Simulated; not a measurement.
**Optical response of a layer of TiSeS (model structure)**

Wanted: the polarisability per area and the absorbance of a TiSeS (model structure) sheet. The cell was made here by substitution or stacking, whether or not such a phase is known.

Main program and level: unnamed code; DFT, PBE, plane-wave PAW, default files, scalar-relativistic, independent-particle optical response without local fields.

## 1. The structure

The cell holds 3 atoms: 1 Se, 1 Ti and 1 S. Cell: a = 3.536 Å, b = 3.536 Å, c = 29.703 Å, α = 90.0°, β = 90.0°, γ = 120.0°. The S of the upper face replaced by Se in a single layer of TiS2. Vacuum lies along c. The height across the vacuum is the one that the program set for its solve, not the one typed.

## 2. Relaxation

The structure was built or cut out here, so it is relaxed before any spectrum is computed.

This step: DFT, PBE, plane-wave PAW, default files, scalar-relativistic, relaxation.

The input, input.yaml:

```yaml
crystal:
  lattice:
    - [3.53649189, 0.0, 0.0]
    - [-1.76824595, 3.06269182, 0.0]
    - [0.0, 0.0, 18.8475]
  atoms:
    - { symbol: Se, position: [0.66666667, 0.33333333, 0.57829673] }
    - { symbol: Ti, position: [0.0, 0.0, 0.5] }
    - { symbol: S, position: [0.33333333, 0.66666667, 0.42170327] }
  periodic: [true, true, false]
kpoints:
  mp_grid: { grid: [9, 9, 1] }
scf:
  occupations: { method: fermi_dirac, width: 0.05 }
hamiltonian:
  xc: pbe
  pseudopotentials: { kind: paw }
output:
  forces: true
  stress: true
relax:
  f_tol: 0.02
  max_steps: 50
  cell: {}
```

On the command line:

```bash
dft run input.yaml --threads 4 --pin off --max-ram 8192MiB --backend cpu --events-out ev --progress --plain --runs-dir out
```

Numbers of over 12 decimals in the logs are rounded to 6 here.

Output:

```text
Warning: crystal.periodic: the lattice vector that does not repeat stood 0.000° off the slab's normal, 18.848 Å along it as the deck builds it. The run solves the slab on a vector along the normal, 29.703 Å long, with every atom where it was (on the deck's vector they left 15.90 Å outside them, and the widest stretch free of ions among them is 1.48 Å). A fractional position that the run reports is one of the run's ce [...]
crystal.periodic: the lattice vector that does not repeat stood 0.000° off the slab's normal, 18.848 Å along it as the deck builds it. The run solves the slab on a vector along the normal, 29.703 Å long, with every atom where it was (on the deck's vector they left 15.90 Å outside them, and the widest stretch free of ions among them is 1.48 Å). A fractional position that the run reports is one of the run's cell, which [...]
Engine: dft, x86_64-unknown-linux-gnu
Pseudopotentials: kind: paw
Pseudopotential: Se, paw, valence charge 16, recommended cutoff 420 eV (normal), Se.paw
Pseudopotential: Ti, paw, valence charge 12, recommended cutoff 420 eV (normal), Ti.paw
Pseudopotential: S, paw, valence charge 6, recommended cutoff 420 eV (normal), S.paw
Functional definition: PBE
  parameter kappa = 0.804
  parameter beta = 0.066725
  exchange = pbe_x(kappa = kappa, mu = beta*pi^2/3)
  correlation = pbe_c(beta = beta)
Crystal: 3 atoms, lattice volume = 321.716 Å³
Basis set: ecut = 420 eV, 6249 PW (Γ), exchange–correlation on 48×48×400 points (8 copies of the dense FFT grid, shifted against one another)
Bands: 21, of which v1, the nominal top of the filled ones, is band 17 counted from 1 (16 counted from 0)
Symmetry: 6 space group operations
Space group: P3m1 (ITA 156), of the structure as read, at distance tolerance 6.9e-5 Å
k-points: 12 of 81 (time reversal used)
Non-local potential: Se, projectors of the file, l = 0: 2, l = 1: 2, l = 2: 3, l = 3: 1
Non-local potential: Ti, projectors of the file, l = 0: 3, l = 1: 2, l = 2: 3, l = 3: 1
Non-local potential: S, projectors of the file, l = 0: 2, l = 1: 2, l = 2: 2
PAW form: soft (Blöchl's): semilocal exchange-correlation on the pseudo side does not see the compensation charge
PAW one-centre angular grid: Se, 590 points (default); XC on 64 Gauss nodes
PAW one-centre angular grid: Ti, 590 points (default); XC on 64 Gauss nodes
PAW one-centre angular grid: S, 110 points (default); XC on 64 Gauss nodes
Initial density: superposition of atomic densities (neutral atoms: chi_scale 0, normalization atom), corrected by the library's trained network
Initial wavefunctions: pseudopotential atomic-orbital guess
Functional: x = pbe(κ = 0.804, μ = 0.219515), c = pbe(β = 0.066725)
SCF iter   1: F=—  HF=-8874.318931 eV  |F-HF|=—  |Δ(HF+E_count)|=         —  Δρ=1.36e-3  dr2=5.01e-2  ethr=1.77e-3  ⟨swp⟩=10.8  Hψ=1643  notcnv=0
preconditioner: auto → LDOS  [insulator: Δε(μ)=0.532 eV  Ē_g=6.621 eV  σ=0.050 eV  W_gap=0.75  n_scr=16 (ndim 8)  ℏωp=8.3 eV  f_vac=0.774  D(μ)=0.78/eV (n_scr^D=6)  ε∞_Penn≈2.6  β→1.0]
SCF iter   2: F=—  HF=-8874.326065 eV  |F-HF|=—  |Δ(HF+E_count)|=   7.13e-3  Δρ=1.98e-3  dr2=1.25e-1  ethr=1.47e-4  ⟨swp⟩=3.6  Hψ=559  notcnv=0
SCF iter   3: F=—  HF=-8874.315321 eV  |F-HF|=—  |Δ(HF+E_count)|=   1.07e-2  Δρ=2.73e-4  dr2=7.57e-4  ethr=1.47e-4  ⟨swp⟩=2.3  Hψ=357  notcnv=0
SCF iter   4: F=—  HF=-8874.315249 eV  |F-HF|=—  |Δ(HF+E_count)|=   7.21e-5  Δρ=1.89e-4  dr2=2.57e-4  ethr=2.23e-6  ⟨swp⟩=3.1  Hψ=427  notcnv=0
SCF iter   5: F=—  HF=-8874.315232 eV  |F-HF|=—  |Δ(HF+E_count)|=   1.66e-5  Δρ=4.18e-5  dr2=1.11e-5  ethr=7.57e-7  ⟨swp⟩=2.8  Hψ=360  notcnv=0
SCF iter   6: F=—  HF=-8874.315168 eV  |F-HF|=—  |Δ(HF+E_count)|=   6.47e-5  Δρ=8.76e-6  dr2=4.29e-7  ethr=3.26e-8  ⟨swp⟩=3.0  Hψ=460  notcnv=0
SCF iter   7: F=-8874.315168 eV  HF=-8874.315168 eV  |F-HF|=1.05e-7  |Δ(HF+E_count)|=   2.98e-7  Δρ=3.92e-6  dr2=5.20e-8  ethr=2.94e-10  ⟨swp⟩=7.4  Hψ=1165  notcnv=0
SCF 1 converged in 7 iterations: F = -8874.315168 eV  dr2 = 5.20e-8
  greatest PAW one-centre occupation: 1.000 electrons in one spin orbital (limit 2), on the Se atom at site 0 (counted from 0), in its partial waves of l = 2
relax step   1: F+E_penalty+E_count = -8874.31516821 eV  Δ(F+E_penalty+E_count) = +0.000e0 eV  max|allowed force component| = 1.764e0 eV/Å  Δτ_max = 0.0000 Å  P = -1.568 N/m  Ω = 321.716 Å³  fix = [c, alpha, beta]  reactions: c -0.000 N/m  (7 SCF iters, dr2 threshold 1.00e-7 eV, accepted)
Crystal: 3 atoms, lattice volume = 313.788 Å³
Basis set: ecut = 420 eV, 6105 PW (Γ), exchange–correlation on 48×48×400 points (8 copies of the dense FFT grid, shifted against one another)
Initial density: handed on by an earlier stage of this run
Initial wavefunctions: those handed on with the density
iter 1 solved again at ethr=3.00e-4 eV; its pass at ethr=3.10e-3 eV (dr2=1.02e-1 eV) is discarded
SCF iter   1: F=—  HF=-8874.477390 eV  |F-HF|=—  |Δ(HF+E_count)|=         —  Δρ=4.16e-3  dr2=1.02e-1  ethr=3.00e-4  ⟨swp⟩=1.9  Hψ=2064  notcnv=0
preconditioner: auto → LDOS  [insulator: Δε(μ)=0.411 eV  Ē_g=6.730 eV  σ=0.050 eV  W_gap=0.71  n_scr=16 (ndim 8)  ℏωp=8.4 eV  f_vac=0.773  D(μ)=0.74/eV (n_scr^D=6)  ε∞_Penn≈2.6  β→1.0]
SCF iter   2: F=—  HF=-8874.481104 eV  |F-HF|=—  |Δ(HF+E_count)|=   3.71e-3  Δρ=2.12e-3  dr2=1.28e-1  ethr=3.00e-4  ⟨swp⟩=3.5  Hψ=495  notcnv=0
SCF iter   3: F=—  HF=-8874.468723 eV  |F-HF|=—  |Δ(HF+E_count)|=   1.24e-2  Δρ=1.23e-3  dr2=2.86e-2  ethr=3.00e-4  ⟨swp⟩=2.9  Hψ=420  notcnv=0
SCF iter   4: F=—  HF=-8874.466339 eV  |F-HF|=—  |Δ(HF+E_count)|=   2.38e-3  Δρ=3.83e-4  dr2=6.00e-4  ethr=8.42e-5  ⟨swp⟩=2.5  Hψ=419  notcnv=0
SCF iter   5: F=—  HF=-8874.466364 eV  |F-HF|=—  |Δ(HF+E_count)|=   2.54e-5  Δρ=1.03e-4  dr2=2.81e-5  ethr=1.76e-6  ⟨swp⟩=2.6  Hψ=397  notcnv=0
SCF iter   6: F=—  HF=-8874.466365 eV  |F-HF|=—  |Δ(HF+E_count)|=   8.21e-7  Δρ=3.42e-5  dr2=3.69e-6  ethr=8.28e-8  ⟨swp⟩=3.4  Hψ=537  notcnv=0
SCF iter   7: F=-8874.466370 eV  HF=-8874.466369 eV  |F-HF|=6.67e-7  |Δ(HF+E_count)|=   3.77e-6  Δρ=8.92e-6  dr2=1.96e-7  ethr=8.82e-10  ⟨swp⟩=5.3  Hψ=1327  notcnv=0
SCF 2 converged in 7 iterations: F = -8874.466370 eV  dr2 = 1.96e-7
relax step   2: F+E_penalty+E_count = -8874.46636962 eV  Δ(F+E_penalty+E_count) = -1.512e-1 eV  max|allowed force component| = 1.606e-1 eV/Å  Δτ_max = 0.0888 Å  P = -0.663 N/m  Ω = 313.788 Å³  energy of the carried Pulay correction = +9.730e-5 eV  fix = [c, alpha, beta]  reactions: c -0.000 N/m  (7 SCF iters, dr2 threshold 3.00e-7 eV, accepted)
Crystal: 3 atoms, lattice volume = 310.430 Å³
Basis set: ecut = 420 eV, 6045 PW (Γ), exchange–correlation on 48×48×400 points (8 copies of the dense FFT grid, shifted against one another)
iter 1 solved again at ethr=2.49e-5 eV; its pass at ethr=3.10e-3 eV (dr2=8.45e-3 eV) is discarded
SCF iter   1: F=—  HF=-8874.470362 eV  |F-HF|=—  |Δ(HF+E_count)|=         —  Δρ=1.00e-3  dr2=8.14e-3  ethr=2.49e-5  ⟨swp⟩=2.2  Hψ=1777  notcnv=0
preconditioner: auto → LDOS  [insulator: Δε(μ)=0.365 eV  Ē_g=6.815 eV  σ=0.050 eV  W_gap=0.70  n_scr=16 (ndim 8)  ℏωp=8.4 eV  f_vac=0.773  D(μ)=0.73/eV (n_scr^D=6)  ε∞_Penn≈2.5  β→1.0]
SCF iter   2: F=—  HF=-8874.473171 eV  |F-HF|=—  |Δ(HF+E_count)|=   2.81e-3  Δρ=1.88e-3  dr2=3.74e-2  ethr=2.39e-5  ⟨swp⟩=2.6  Hψ=467  notcnv=0  recentre
SCF iter   3: F=—  HF=-8874.469578 eV  |F-HF|=—  |Δ(HF+E_count)|=   3.59e-3  Δρ=5.10e-4  dr2=2.78e-3  ethr=2.39e-5  ⟨swp⟩=2.9  Hψ=428  notcnv=0
SCF iter   4: F=—  HF=-8874.469322 eV  |F-HF|=—  |Δ(HF+E_count)|=   2.56e-4  Δρ=9.05e-5  dr2=1.74e-5  ethr=8.18e-6  ⟨swp⟩=2.3  Hψ=339  notcnv=0
SCF iter   5: F=—  HF=-8874.469318 eV  |F-HF|=—  |Δ(HF+E_count)|=   3.61e-6  Δρ=2.18e-5  dr2=2.64e-6  ethr=5.12e-8  ⟨swp⟩=3.2  Hψ=489  notcnv=0
SCF iter   6: F=-8874.469320 eV  HF=-8874.469319 eV  |F-HF|=4.07e-7  |Δ(HF+E_count)|=   1.17e-6  Δρ=6.91e-6  dr2=9.32e-8  ethr=8.82e-10  ⟨swp⟩=5.6  Hψ=1288  notcnv=0
SCF 3 converged in 6 iterations: F = -8874.469320 eV  dr2 = 9.32e-8
relax step   3: F+E_penalty+E_count = -8874.46931976 eV  Δ(F+E_penalty+E_count) = -2.950e-3 eV  max|allowed force component| = 7.578e-2 eV/Å  Δτ_max = 0.0101 Å  P = +0.106 N/m  Ω = 310.430 Å³  energy of the carried Pulay correction = +1.392e-4 eV  fix = [c, alpha, beta]  reactions: c +0.000 N/m  (6 SCF iters, dr2 threshold 3.00e-7 eV, accepted)
[...]
relax step   4: F+E_penalty+E_count = -8874.46960339 eV  Δ(F+E_penalty+E_count) = -2.836e-4 eV  max|allowed force component| = 2.343e-2 eV/Å  Δτ_max = 0.0072 Å  P = -0.015 N/m  Ω = 310.271 Å³  energy of the carried Pulay correction = +1.412e-4 eV  fix = [c, alpha, beta]  reactions: c -0.000 N/m  (6 SCF iters, dr2 threshold 3.00e-7 eV, accepted)
[...]
relax step   5: F+E_penalty+E_count = -8874.46963702 eV  Δ(F+E_penalty+E_count) = -3.362e-5 eV  max|allowed force component| = 5.824e-4 eV/Å  Δτ_max = 0.0021 Å  P = +0.005 N/m  Ω = 310.370 Å³  energy of the carried Pulay correction = +1.400e-4 eV  fix = [c, alpha, beta]  reactions: c +0.000 N/m  (5 SCF iters, dr2 threshold 3.43e-8 eV, accepted)
Initial wavefunctions: pseudopotential atomic-orbital guess (no wavefunctions were taken with the density)
iter 1 solved again at ethr=1.23e-6 eV; its pass at ethr=3.10e-3 eV (dr2=4.18e-4 eV) is discarded
SCF iter   1: F=—  HF=-8874.469498 eV  |F-HF|=—  |Δ(HF+E_count)|=         —  Δρ=1.21e-5  dr2=6.94e-8  ethr=1.23e-6  ⟨swp⟩=4.8  Hψ=2536  notcnv=0
eigensolver tolerance schedule: the retry pair's looser diagonalisation over-reported the residual by 6021.63 of it (diagonalisation noise at an unbounded share of the residual, at the tolerance the schedule requests for it); recorded, not acted on — ethr = c·dr2/N_el stays at c = 1.0e-1
preconditioner: auto → LDOS  [insulator: Δε(μ)=0.361 eV  Ē_g=6.825 eV  σ=0.050 eV  W_gap=0.70  n_scr=16 (ndim 8)  ℏωp=8.4 eV  f_vac=0.773  D(μ)=0.73/eV (n_scr^D=6)  ε∞_Penn≈2.5  β→1.0]
SCF iter   2: F=—  HF=-8874.469479 eV  |F-HF|=—  |Δ(HF+E_count)|=   1.89e-5  Δρ=3.46e-6  dr2=1.41e-7  ethr=2.04e-10  ⟨swp⟩=5.1  Hψ=853  notcnv=0
SCF iter   3: F=—  HF=-8874.469479 eV  |F-HF|=—  |Δ(HF+E_count)|=   3.45e-8  Δρ=3.19e-6  dr2=2.06e-7  ethr=2.04e-10  ⟨swp⟩=2.5  Hψ=473  notcnv=0
SCF iter   4: F=—  HF=-8874.469479 eV  |F-HF|=—  |Δ(HF+E_count)|=   1.19e-8  Δρ=9.74e-7  dr2=5.06e-9  ethr=2.04e-10  ⟨swp⟩=2.8  Hψ=361  notcnv=0
SCF iter   5: F=—  HF=-8874.469479 eV  |F-HF|=—  |Δ(HF+E_count)|=  7.64e-10  Δρ=3.05e-7  dr2=7.10e-10  ethr=1.49e-11  ⟨swp⟩=3.8  Hψ=580  notcnv=0
SCF iter   6: F=—  HF=-8874.469479 eV  |F-HF|=—  |Δ(HF+E_count)|=  1.36e-10  Δρ=9.36e-8  dr2=2.41e-11  ethr=2.09e-12  ⟨swp⟩=2.8  Hψ=481  notcnv=0
SCF iter   7: F=-8874.469479 eV  HF=-8874.469479 eV  |F-HF|=3.27e-11  |Δ(HF+E_count)|=  1.36e-10  Δρ=1.59e-8  dr2=8.43e-13  ethr=1.00e-12  ⟨swp⟩=9.1  Hψ=1430  notcnv=0
SCF 6 converged in 7 iterations: F = -8874.469479 eV  dr2 = 8.43e-13
relax step   6: F+E_penalty+E_count = -8874.46947913 eV  Δ(F+E_penalty+E_count) = +1.579e-4 eV  max|allowed force component| = 5.758e-4 eV/Å  Δτ_max = 0.0000 Å  P = +0.007 N/m  Ω = 310.370 Å³  fix = [c, alpha, beta]  reactions: c +0.000 N/m  stress off target by 6.74e-3 N/m on what of the cell is left free  SCF on the basis re-selected at this cell (its energy is not comparable with the rows above)  (7 SCF iters)
basis re-selected at this cell: Δ(F+E_penalty+E_count) = +1.579e-4 eV, ΔP = +0.002 N/m vs the last step (what re-selecting the basis moved, of the pressure what is left beyond the Pulay correction that the steps carried, after the strain that the cell walked since its last selection, with what the two solves' SCF thresholds leave and, on support functions, any second-order correction that the steps lacked; it is no m [...]
SCF converged after 7 iterations
Free energy (F): -8874.469479 eV
Harris-Foulkes:  -8874.469479 eV  (|F-HF|=3.27e-11)
Internal energy: -8874.463637 eV  (E = F + TS)
E sigma→0 (E₀):  -8874.466558 eV
Entropy (-TS):   -0.005843 eV (-1.948 meV/atom)
Fermi energy:    -5.455744 eV
--- Per-component energies (eV) ---
  E_band       = -1059.701338
  E_kinetic    = 496.634471
  E_local      = -63622.767569  (includes V_loc(G=0)·N_el)
  E_nonlocal   = -561.125210
  E_hartree    = 31445.269576
  E_xc         = -299.310357
  E_vxc        = -308.179652  (∫ρ·V_xc dr)
  E_paw        = -3557.928592  (= ΣΔE_a)
  E_vpaw       = 45.197918  (= ΣTr[D̂ρ^β])
  E_aug_tail   = -0.000482  (compensation charges beyond the density's cutoff)
  E_ewald      = 27224.764528
  E_smearing   = -0.005843  (= −TS)
  E_closure    = 0.000000  (closes the sum)
  Σ components = -8874.469479   (vs F -8874.469479, Δ=0.00e0)
--- Forces (eV/Å), atoms counted from 1 ---
  atom   1  Se     0.00000000     0.00000000     0.00037289
  atom   2  Ti    -0.00000000    -0.00000000    -0.00057555
  atom   3  S     -0.00000000    -0.00000000     0.00020329
  max |Σ_I F_I| component: 6.27e-7 eV/Å
--- 2D stress c σ (N/m, compression-positive) ---
        0.006737      -0.000000       0.000000
       -0.000000       0.006737       0.000000
        0.000000       0.000000       0.000000
  P = ½ c Tr σ = 0.0067 N/m
--- Relaxed structure (5 steps of the walk, 5 accepted, 1 SCFs on fresh bases) ---
  F+E_penalty+E_count = -8874.46947913 eV   max|allowed force component| = 5.758e-4 eV/Å   (the final SCF, on the basis selected at the relaxed cell)
  cell:  # Å, volume = 310.3698 Å³
    - [3.473568, 2.8353882124820482e-9, 0]
    - [-1.736784, 3.008198, 0]
    - [0, 0, 29.702790]
  atoms:
    - { symbol: Se, position: [0.666667, 0.333333, 0.368824] }
    - { symbol: Ti, position: [-1.585065486672836e-18, -1.5545721647881582e-19, 0.314035] }
    - { symbol: S, position: [0.333333, 0.666667, 0.268945] }
```

The job ended after 4.2 s (4 threads of AMD EPYC 9R45, shared host; peak memory 0.7 GiB).

With the open boundary the program solves in a cell lengthened to 29.7 Å along the normal; volumes below are of that cell.

Step by step:

```
step  energy less that of the first step (eV)  largest force component (eV/Å)  volume (Å³)
   1                                   0.0000                          1.7636       321.72
   2                                  -0.1512                          0.1606       313.79
   3                                  -0.1542                          0.0758       310.43
   4                                  -0.1544                          0.0234       310.27
   5                                  -0.1545                          0.0006       310.37
  6*                                  -0.1543                          0.0006       310.37
```

Relaxation steps marked * repeat the geometry before them on a plane-wave basis chosen anew for their cell, so energy and pressure can jump there.

The run keeps the 6 symmetry operations that it works with, so distortions that break them were not tested.

```
cell as run  before  after  change
      a (Å)   3.536  3.474  -1.8 %
      b (Å)   3.536  3.474  -1.8 %
```

The atoms that moved most (Å, along periodic axes as changes of fractional coordinates times the final cell, across vacuum about the mean position):

```
atom     dx     dy      dz  length
 Ti2  0.000  0.000  -0.096   0.096
 Se1  0.000  0.000   0.056   0.056
  S3  0.000  0.000   0.040   0.040
```

The relaxed structure:

```
Se Ti S
1.0
     3.47357    0.00000    0.00000
    -1.73678    3.00820    0.00000
     0.00000    0.00000   29.70279
Se Ti S
1 1 1
Direct
  0.66667 0.33333 0.36882
  0.00000 0.00000 0.31404
  0.33333 0.66667 0.26895
```

The relaxation ends with a largest force component of 5.8e-4 eV/Å.

## 3. Ground state and bands

First the ground state: is it a metal or has it a gap?

This step: DFT, PBE, plane-wave PAW, default files, scalar-relativistic, ground state.

The input, input.yaml:

```yaml
crystal:
  lattice:
    - [3.4735680041, 2.8e-09, 0.0]
    - [-1.7367840045, 3.0081981319, 0.0]
    - [0.0, 0.0, 29.7027904747]
  atoms:
    - { symbol: Se, position: [0.6666666667, 0.3333333333, 0.368824239] }
    - { symbol: Ti, position: [0.0, 0.0, 0.3140351722] }
    - { symbol: S, position: [0.3333333333, 0.6666666667, 0.2689451011] }
  periodic: [true, true, false]
kpoints:
  mp_grid: { grid: [9, 9, 1] }
  band_path:
    path:
      - [0.0, 0.0, 0.0]
      - [0.5, 0.0, 0.0]
      - [0.33333333, 0.33333333, 0.0]
      - [0.0, 0.0, 0.0]
    npoints: 20
scf:
  occupations: { method: fermi_dirac, width: 0.05 }
  n_extra_bands: 7
hamiltonian:
  xc: pbe
  pseudopotentials: { kind: paw }
output:
  forces: true
  stress: true
  populations: true
  write_bands: true
```

Output:

```text
[...]
Crystal: 3 atoms, lattice volume = 310.370 Å³
Basis set: ecut = 420 eV, 6045 PW (Γ), exchange–correlation on 48×48×400 points (8 copies of the dense FFT grid, shifted against one another)
Bands: 24, of which v1, the nominal top of the filled ones, is band 17 counted from 1 (16 counted from 0)
Symmetry: 6 space group operations
[...]
k-points: 12 of 81 (time reversal used)
[...]
SCF iter   1: F=—  HF=-8874.478065 eV  |F-HF|=—  |Δ(HF+E_count)|=         —  Δρ=1.71e-3  dr2=1.10e-1  ethr=1.77e-3  ⟨swp⟩=12.9  Hψ=2074  notcnv=0
[...]
SCF iter   7: F=-8874.469479 eV  HF=-8874.469479 eV  |F-HF|=1.23e-7  |Δ(HF+E_count)|=   1.62e-6  Δρ=2.84e-6  dr2=1.51e-8  ethr=2.94e-10  ⟨swp⟩=16.0  Hψ=1979  notcnv=0
SCF 1 converged in 7 iterations: F = -8874.469479 eV  dr2 = 1.51e-8
[...]
NSCF: frozen V_eff on 61 k-points
SCF converged after 7 iterations
Free energy (F): -8874.469479 eV
[...]
Internal energy: -8874.463637 eV  (E = F + TS)
E sigma→0 (E₀):  -8874.466558 eV
Entropy (-TS):   -0.005842 eV (-1.947 meV/atom)
Fermi energy:    -5.455783 eV
[...]
--- Forces (eV/Å), atoms counted from 1 ---
  atom   1  Se    -0.00000000     0.00000000     0.00038217
  atom   2  Ti     0.00000000    -0.00000000    -0.00058500
  atom   3  S      0.00000000    -0.00000000     0.00022716
  max |Σ_I F_I| component: 2.43e-5 eV/Å
--- 2D stress c σ (N/m, compression-positive) ---
        0.006820      -0.000000       0.000000
        0.000000       0.006820       0.000000
        0.000000       0.000000       0.000000
  P = ½ c Tr σ = 0.0068 N/m
--- Band table (eV; the first three rows and the last of 12) ---
  k-point 0: bands = [... 13 lower, -8.1656, -7.0118, -5.1224, -5.1224, -5.0406, -5.0406, -4.4620, -1.9456, ... 3 higher]
  k-point 1: bands = [... 13 lower, -8.1326, -6.7371, -6.2662, -5.7738, -4.8794, -4.4344, -4.1559, -2.4676, ... 3 higher]
  k-point 2: bands = [... 13 lower, -8.0845, -7.8702, -6.5549, -6.3009, -5.0647, -4.0740, -3.9505, -2.7870, ... 3 higher]
  k-point 11: bands = [... 13 lower, -9.4359, -8.2034, -7.9076, -7.7805, -4.3831, -4.0896, -3.9488, -2.6172, ... 3 higher]
  the weakly bound empty levels are not read free of the cell's end (no_gap_told)
--- Löwdin populations: 3 sites ---
  site symbol       q [e]
     0     Se     16.2685
     1     Ti     11.2428
     2      S      6.3339
  spilling = 0.004554 (of n_electrons = 34.000000)
```

It took 2.5 s on 4 threads; peak memory 0.8 GiB; 9.2 s of CPU time.

This step gave:

* free energy: -8874.4695 eV
* Fermi energy: -5.456 eV
* electrons: 34
* symmetry operations: 6
* gap on the path: 0 eV

There are states at the Fermi level within the smearing, so the occupations stay smeared and the carriers get a Drude term.

The electronic bands at the labelled points (eV, zero at the Fermi level; # counts the bands kept):

```
  point     #4     #5     #6     #7    #8    #9   #10   #11
      Γ  -2.71  -1.56   0.33   0.33  0.41  0.41  0.99  3.51
halfway  -2.76  -2.63  -1.17  -0.93  0.33  1.41  1.54  2.73
      M  -2.84  -2.74  -1.99  -1.15  0.03  1.37  1.72  3.41
halfway  -3.07  -2.74  -2.23  -2.05  0.67  1.43  1.59  2.86
      K  -3.98  -2.75  -2.45  -2.33  1.07  1.37  1.51  2.84
halfway  -3.10  -2.61  -1.72  -1.16  0.68  1.20  1.70  2.67
      Γ  -2.71  -1.56   0.33   0.33  0.41  0.41  0.99  3.51
```

[end of part 1 of 2]

[Logs are printed without paths, hosts, clocks, repeated set-up lines and the standing remarks that a program may print on its own settings, such as how far it seeks lower states.]

[Hosts, paths, dates, database ids (printed as entryN), source tags and the programs' standing remarks are cut or masked in the printed files.]
